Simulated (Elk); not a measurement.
## Which kernel shows the exciton? All-electron spectra of Li3OBr (Pm-3m)

Wanted: ε₂ and ε(0) of Li3OBr (Pm-3m) at five levels, with cost.

Method: PBEsol with a scissors shift, linear response and BSE, all-electron APW+lo, in Elk 11.2.3 (patched build).

Report form: the programs' logs are mostly left out.

### 1. The starting structure

Symmetry: Pm-3m, No. 221, cubic system. Conventional cell: a = 3.949 Å, b = 3.949 Å, c = 3.949 Å, α = 90.00°, β = 90.00°, γ = 90.00°. Nearest to Li lie 2 O at 1.97 Å and 8 Li at 2.79 Å and 4 Br at 2.79 Å. Nearest to Br lie 12 Li at 2.79 Å. Nearest to O lie 6 Li at 1.97 Å. Farther neighbours and most contacts between anions are not listed.

The cell and positions are those that the Materials Project relaxed with its own functionals (PBE, PBE+U or r2SCAN), kept fixed.

### 2. Ground state

Input file elk.in:

```
tasks
  0

xctype
  22

rgkmax
  8.5

gmaxvr
  18.0

lmaxapw
  10

lmaxo
  8

nxlo
  2

lorbcnd
  .true.

autolinengy
  .true.

tshift
  .false.

ngridk
  6 6 6

swidth
  0.0005

maxscl
  80

sppath
  './'

avec
  7.4618538339 0.0000000000 0.0000000000
  0.0000000000 7.4618538339 0.0000000000
  0.0000000000 0.0000000000 7.4618538339

atoms
  3
  'Li.in'
  3
  0.5000000000 0.0000000000 0.0000000000
  0.0000000000 0.0000000000 0.5000000000
  0.0000000000 0.5000000000 0.0000000000
  'Br.in'
  1
  0.5000000000 0.5000000000 0.5000000000
  'O.in'
  1
  0.0000000000 0.0000000000 0.0000000000
```

Run with:

```
$ OMP_NUM_THREADS=4 elk > log
```

Elapsed: 63 s, on 4 threads of Arm Neoverse V1, shared host; peak memory 0.37 GiB; 3.9 min of CPU time.

Gap 4.31 eV, least direct gap 4.31 eV on this mesh.

### 3. TB09 potential

The TB09 potential is fitted to give wider gaps than a GGA at the cost of a density functional; the difference of the two least direct gaps sets the scissors shift.

elk.in: that of step 2 with these lines changed.

```diff
@@ -4,3 +4,3 @@
 xctype
-  22
+  100 208 12
 
@@ -18,9 +18,3 @@
 
-nxlo
-  2
-
 lorbcnd
-  .true.
-
-autolinengy
   .true.
@@ -37,3 +31,12 @@
 maxscl
-  80
+  35
+
+mixtype
+  3
+
+epspot
+  1.e-5
+
+epsengy
+  1.0
```

Run with:

```
$ OMP_NUM_THREADS=4 elk > log
```

Wall time 2.6 min (4 threads); peak memory 0.35 GiB.

Gap 6.30 eV, least direct gap 6.30 eV on this mesh. The potential's own target was not met, but the gap had settled. The shift taken is 1.981 eV.

### 4. Shifted mesh for spectra

Spectra converge faster on a mesh shifted off the symmetry points, so the states are solved again there.

elk.in: that of step 3 with these lines changed.

```diff
@@ -4,3 +4,3 @@
 xctype
-  100 208 12
+  22
 
@@ -18,3 +18,9 @@
 
+nxlo
+  2
+
 lorbcnd
+  .true.
+
+autolinengy
   .true.
@@ -25,3 +31,3 @@
 ngridk
-  6 6 6
+  4 4 4
 
@@ -31,12 +37,9 @@
 maxscl
-  35
+  80
 
-mixtype
-  3
+vkloff
+  0.05 0.15 0.25
 
-epspot
-  1.e-5
-
-epsengy
-  1.0
+nempty
+  10
```

Run with:

```
$ OMP_NUM_THREADS=4 elk > log
```

Wall time 2.8 min (4 threads); peak memory 0.48 GiB; 11 min of CPU time.

Gap 4.41 eV, least direct gap 4.41 eV on this mesh.

### 5. Independent particles

The simplest spectrum: a sum over transitions, no local fields.

elk.in: that of step 4 with these lines changed.

```diff
@@ -1,3 +1,4 @@
 tasks
-  0
+  120
+  121
 
@@ -33,8 +34,2 @@
 
-swidth
-  0.0005
-
-maxscl
-  80
-
 vkloff
@@ -44,2 +39,20 @@
   10
+
+swidth
+  0.00551
+
+scissor
+  0.07279
+
+gmaxrf
+  2.5
+
+wplot
+  305 100 0
+  0.0 0.5621
+
+optcomp
+  1 1
+  2 2
+  3 3
```

Run with:

```
$ OMP_NUM_THREADS=4 elk > log
```

Wall time 5.3 s (4 threads); peak memory 0.25 GiB.

ε(0) = 3.37, tallest peak 7.10 at 8.88 eV.

### 6. RPA with local fields

Local fields come in through the Hartree kernel.

elk.in: that of step 5 with these lines changed.

```diff
@@ -1,4 +1,3 @@
 tasks
-  120
-  121
+  320
 
@@ -47,3 +46,3 @@
 gmaxrf
-  2.5
+  1.5
 
@@ -57,2 +56,5 @@
   3 3
+
+fxctype
+  1
```

Run with:

```
$ OMP_NUM_THREADS=4 elk > log
```

Run time: 33 s. Hardware: 4 threads; peak memory 0.29 GiB.

ε(0) = 3.05, tallest peak 5.97 at 8.88 eV.

### 7. Bootstrap kernel

The bootstrap kernel is long-ranged and tied to the screening, and can bind an exciton.

elk.in: that of step 6 with these lines changed.

```diff
@@ -58,3 +58,3 @@
 fxctype
-  1
+  210
```

Run with:

```
$ OMP_NUM_THREADS=4 elk > log
```

The job ended after 33 s (4 threads; peak memory 0.29 GiB; 2.1 min of CPU time).

ε(0) = 3.60, tallest peak 9.01 at 7.97 eV.

### 8. Adiabatic LDA kernel

A local kernel lacks the 1/q² term that binds excitons in a solid.

elk.in: that of step 7 with these lines changed.

```diff
@@ -58,3 +58,3 @@
 fxctype
-  210
+  3
```

Run with:

```
$ OMP_NUM_THREADS=4 elk > log
```

Run time: 36 s. Hardware: 4 threads; peak memory 0.29 GiB; 2.2 min of CPU time.

ε(0) = 3.14, tallest peak 6.26 at 8.88 eV.

### 9. Inverse dielectric matrix

The static inverse dielectric matrix screens the electron-hole attraction in the next steps.

elk.in: that of step 8 with these lines changed.

```diff
@@ -1,3 +1,3 @@
 tasks
-  320
+  180
 
@@ -46,3 +46,3 @@
 gmaxrf
-  1.5
+  2.5
 
@@ -56,5 +56,2 @@
   3 3
-
-fxctype
-  3
```

Run with:

```
$ OMP_NUM_THREADS=4 elk > log
```

Wall time 10 min (4 threads); peak memory 0.29 GiB; 41 min of CPU time.

### 10. BSE

Light makes an electron and a hole together. The Bethe-Salpeter equation adds their screened attraction and their exchange, in a window of bands around the gap.

elk.in: that of step 9 with these lines changed.

```diff
@@ -1,3 +1,5 @@
 tasks
-  180
+  185
+  186
+  187
 
@@ -57,2 +59,8 @@
 
+nvbse
+  4
+
+ncbse
+  4
+
 sppath
```

Run with:

```
$ OMP_NUM_THREADS=4 elk > log
```

Run time: 3 min. Hardware: 4 threads; peak memory 0.32 GiB.

ε(0) = 2.91, tallest peak 8.37 at 6.17 eV; lowest state 5.597 eV.

The ε₂, BSE has structure finer than the step of the table below, so its rows give means over 0.5 eV, whole bins alone (the curve runs from 0 to 15.2 eV). Peaks (eV: height): 6.17: 8.37, 6.67: 6.52, 7.12: 7.18.

Broadening 0.15 eV; scissors 1.98 eV from TB09; shifted mesh; transition window only; mean of xx, yy and zz. Limits: finite bands, cutoff and mesh; coarse k mesh; exciton not shown settled in the k mesh. Table of ε₂, BSE by photon energy; means over each step:

```csv
photon energy (eV),"ε₂, BSE"
0.5,0.00582
1.0,0.0120
1.5,0.0191
2.0,0.0278
2.5,0.0390
3.0,0.0547
3.5,0.0784
4.0,0.119
4.5,0.200
5.0,0.445
5.5,2.34
6.0,5.58
6.5,5.76
7.0,6.13
7.5,5.87
8.0,3.89
8.5,2.95
9.0,2.07
9.5,1.60
10.0,1.35
10.5,1.40
11.0,1.13
11.5,0.987
12.0,0.717
12.5,0.448
13.0,0.173
13.5,0.0748
14.0,0.0451
14.5,0.0323
```

### 11. BSE, triplet (no exchange term)

elk.in: that of step 10 with these lines changed.

```diff
@@ -65,2 +65,5 @@
 
+hxbse
+  .false.
+
 sppath
```

Run with:

```
$ OMP_NUM_THREADS=4 elk > log
```

Elapsed: 2.2 min, on 4 threads; peak memory 0.3 GiB; 9.2 min of CPU time.

The lowest triplet lies at 5.576 eV; without spin-orbit coupling triplets are dark, so no spectrum is read.

### 12. BSE, no direct term

elk.in: that of step 11 with these lines changed.

```diff
@@ -65,3 +65,3 @@
 
-hxbse
+hdbse
   .false.
```

Run with:

```
$ OMP_NUM_THREADS=4 elk > log
```

The job ended after 49 s (4 threads; peak memory 0.32 GiB; 4.5 min of CPU time).

ε(0) = 2.48, tallest peak 6.12 at 9.03 eV; lowest state 6.396 eV.

### 13. BSE, fewer transitions

elk.in: that of step 12 with these lines changed.

```diff
@@ -60,9 +60,6 @@
 nvbse
-  4
+  3
 
 ncbse
-  4
-
-hdbse
-  .false.
+  3
```

Run with:

```
$ OMP_NUM_THREADS=4 elk > log
```

Wall time 2.3 min (4 threads); peak memory 0.3 GiB.

ε(0) = 2.14, tallest peak 6.32 at 6.17 eV; lowest state 5.601 eV.

### 14. BSE, beyond Tamm-Dancoff

elk.in: that of step 13 with these lines changed.

```diff
@@ -60,6 +60,9 @@
 nvbse
-  3
+  4
 
 ncbse
-  3
+  4
+
+bsefull
+  .true.
```

Run with:

```
$ OMP_NUM_THREADS=4 elk > log
```

Run time: 5.3 min. Hardware: 4 threads; peak memory 0.37 GiB; 21 min of CPU time.

ε(0) = 2.91, tallest peak 8.37 at 6.17 eV; lowest state 5.596 eV.

### 15. BSE, no conduction bands

elk.in: that of step 14 with these lines changed.

```diff
@@ -63,6 +63,3 @@
 ncbse
-  4
-
-bsefull
-  .true.
+  0
```

Run with:

```
$ OMP_NUM_THREADS=4 elk > log
```

The job ended after 0.69 s (4 threads; peak memory 0.14 GiB).

The run stopped with an error after 0.69 s.

The program's words: Error(genidxbse): invalid number of valence or conduction transition states : 4 0

The fault put into this input: no conduction bands.

### 16. The spectra together

All on the shifted 4×4×4 mesh, broadened by 0.15 eV. Times are wall times on 4 threads of Arm Neoverse V1, shared host, good to a factor of about two. BSE times leave out the screening step.

```csv
level,ε(0),tallest peak (eV),height,lowest state (eV),binding (eV),time
independent particles,3.37,8.88,7.10,-,-,5.3 s
RPA with local fields,3.05,8.88,5.97,-,-,33 s
bootstrap kernel,3.60,7.97,9.01,-,-,33 s
adiabatic LDA kernel,3.14,8.88,6.26,-,-,36 s
BSE,2.91,6.17,8.37,5.597,0.795,3 min
"BSE, triplet (no exchange term)",-,-,-,5.576,0.816,2.2 min
"BSE, no direct term",2.48,9.03,6.12,6.396,-0.005,49 s
"BSE, fewer transitions",2.14,6.17,6.32,5.601,0.791,2.3 min
"BSE, beyond Tamm-Dancoff",2.91,6.17,8.37,5.596,0.795,5.3 min
```

### 17. What came out

| Item | Value |
| --- | --- |
| PBEsol gap | 4.31 eV |
| TB09 gap | 6.30 eV (loop not fully converged; the shift rests on it) |
| lowest exciton, BSE | 5.60 eV (not settled in the k mesh) |
| kernel nearest to BSE | bootstrap kernel |

In words: Judged by the weight under ε₂ up to 1 eV above the direct gap, bootstrap kernel comes nearest to BSE (45 % of it); the others hold 15 % (independent particles), 15 % (adiabatic LDA kernel) and 14 % (RPA with local fields). BSE puts the lowest exciton at 5.60 eV, 0.79 eV under the least direct gap on this mesh; one mesh cell's Coulomb term is 0.85 eV, so the binding is not shown settled. Local fields lower ε(0) from 3.37 to 3.05. BSE gives 2.91 from its narrow window of bands, against 2.48 without the direct term. No kernel puts its tallest peak under the direct gap; smaller peaks under it are not judged by this test. The variant «triplet (no exchange term)» moves the lowest state by −0.021 eV. The variant «no direct term» moves the lowest state by +0.799 eV. The variant «fewer transitions» moves the lowest state by +0.004 eV. The variant «beyond Tamm-Dancoff» moves the lowest state by under 1 meV. The mesh is coarse, so peak shapes are jagged and only trends between levels carry over. The shifted mesh breaks the symmetry, so axes that should agree can differ.

[Paths, hosts, dates, memory and timing lines, banners, echoed tables and standing remarks are left out of the program output.]

[Logs are printed without paths, hosts, clocks, repeated set-up lines and the standing remarks that a program may print on its own settings, such as how far it seeks lower states.]

[Runs of the session that timed out or met a known fault of the program may be left out.]

[Hosts, paths, dates, database ids (printed as entryN), source tags and the programs' standing remarks are cut or masked in the printed files.]
